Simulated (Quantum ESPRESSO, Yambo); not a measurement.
KF (Carobbiite), treated twice.

The structure is cubic, space group Fm-3m (No. 225). The conventional cell has a = 5.344 Å, b = 5.344 Å, c = 5.344 Å, α = 90.00°, β = 90.00°, γ = 90.00°. Nearest to K lie 6 F at 2.67 Å. Nearest to F lie 6 K at 2.67 Å. Farther neighbours and most contacts between anions are not listed.

```xyz
2
Lattice="0.0000 2.6719 2.6719 2.6719 0.0000 2.6719 2.6719 2.6719 0.0000" Properties=species:S:1:pos:R:3 pbc="T T T"
K     0.0000    0.0000    0.0000
F     2.6719    2.6719    2.6719
```

The cell and positions come from the Crystallography Open Database and are kept as given unless a step says otherwise.

The first (Yambo, G0W0 on PBE, norm-conserving files, 4×4×4 mesh, 191 bands, screening to 231.3 eV, Godby-Needs plasmon pole) moved the gap on the mesh from 6.20 eV to 9.63 eV.

Q: What gap does the second give (Yambo, one-shot COHSEX on PBE, norm-conserving files, 4×4×4 mesh, 191 bands, screening to 231.3 eV, static)?

12.13 eV, that is +2.50 eV from the first. The static limit lacks the factor Z and usually overshoots.

In the one-shot COHSEX run levels were corrected at 1 k point alone, so a gap called «on the mesh» is the least over those, and an edge elsewhere would be missed.

The 4×4×4 mesh is coarse for this cell, which bears on the long-range parts of exchange and screening.

Wall times in the study that this comes from, which may hold more runs than are used here (PBE, KF, 2 atoms, cutoff 72 Ry), all on 4 MPI ranks of Arm Neoverse V2, shared host:

| program | run | k-mesh | bands | wall time |
| --- | --- | --- | --- | --- |
| Quantum ESPRESSO's pw.x | SCF | 6×6×6 | – | 2.9 s |
| Quantum ESPRESSO's pw.x | states at fixed density | 4×4×4 | 458 | 42 s |

Each time is that of one step. Some steps read the files of earlier runs, which need not all be listed here.

[Paths, hosts, dates, memory and timing lines, banners, echoed tables and standing remarks are left out of the program output.]

[Logs are printed without paths, hosts, clocks, repeated set-up lines and the standing remarks that a program may print on its own settings, such as how far it seeks lower states.]

[Runs of the session that timed out or met a known fault of the program may be left out.]

[Hosts, paths, dates, database ids (printed as entryN), source tags and the programs' standing remarks are cut or masked in the printed files.]

[This study's Quantum ESPRESSO runs used version 7.5.]
